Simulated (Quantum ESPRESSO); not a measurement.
## PbS (Galena): pressure against volume, fitted and tested on a withheld row

The database entry behind the starting cell differs from later determinations by our own check (about 0.1 % short), so it need not match the best structure at ambient conditions.

System: PbS (Galena), 1 Pb and 1 S in the cell, space group Fm-3m. From the study “PbS (Galena): phonon deformation potentials, worked out”.

Method: DFT LDA, scalar-relativistic, plane waves, PseudoDojo norm-conserving pseudopotentials (Quantum ESPRESSO 7.5). Settings shared by all rows: cutoff 62 Ry, 12×12×12 k-mesh, Gaussian occupations, smearing width 0.002 Ry, SCF threshold 1.00e-12 Ry.

Each row is one run; the cell is scaled evenly and the fractional positions agree within 0.0002.

Computed values, one withheld (times on 4 MPI ranks of Arm Neoverse V2, shared host):

```
volume (Å³/atom)  pressure (GPa)  time
          23.478           4.531  13 s
          24.228               ?  13 s
          24.977          -0.001  11 s
          25.726          -1.808  12 s
          26.476          -3.348  13 s
```

Q: Choose a law, fit it, and give the withheld pressure (volume = 24.228 Å³/atom).

**Law.** The bulk modulus is B = −dP/d ln V, and it changes with volume, so the pressure is fitted as a parabola in u = ln(V/24.977). In symbols, P = c0 + c1 u + c2 u², with pressure in GPa.

**Fit.** Least squares on 4 rows gives c0 = -4.0395e-4, c1 = -65.0855 and c2 = 131.329.

```
volume (Å³/atom)          u  computed      fit  computed − fit
          23.478  -0.061892     4.531   4.5309          0.0001
          24.977          0    -0.001  -0.0004         -0.0006
          25.726   0.029547    -1.808  -1.8088          0.0008
          26.476   0.058283    -3.348  -3.3477         -0.0003
```

At V = 24.977, where u = 0, the slope gives B = −dP/d ln V = 65.1 GPa. The fit crosses zero pressure at u = -6.2e-6, V = 24.98 Å³/atom.

**Prediction.** At volume = 24.228 Å³/atom, u = -0.030446, so the law predicts 2.1030 GPa. The computed value is 2.060 GPa, 0.0430 below the prediction (2.0 % of it). The row lies between fitted rows, so this is an interpolation.

[Host names and launcher messages were left out of these logs when they were recorded.]

[Logs are printed without paths, hosts, clocks, repeated set-up lines and the standing remarks that a program may print on its own settings, such as how far it seeks lower states.]

[Hosts, paths, dates, database ids (printed as entryN), source tags and the programs' standing remarks are cut or masked in the printed files.]
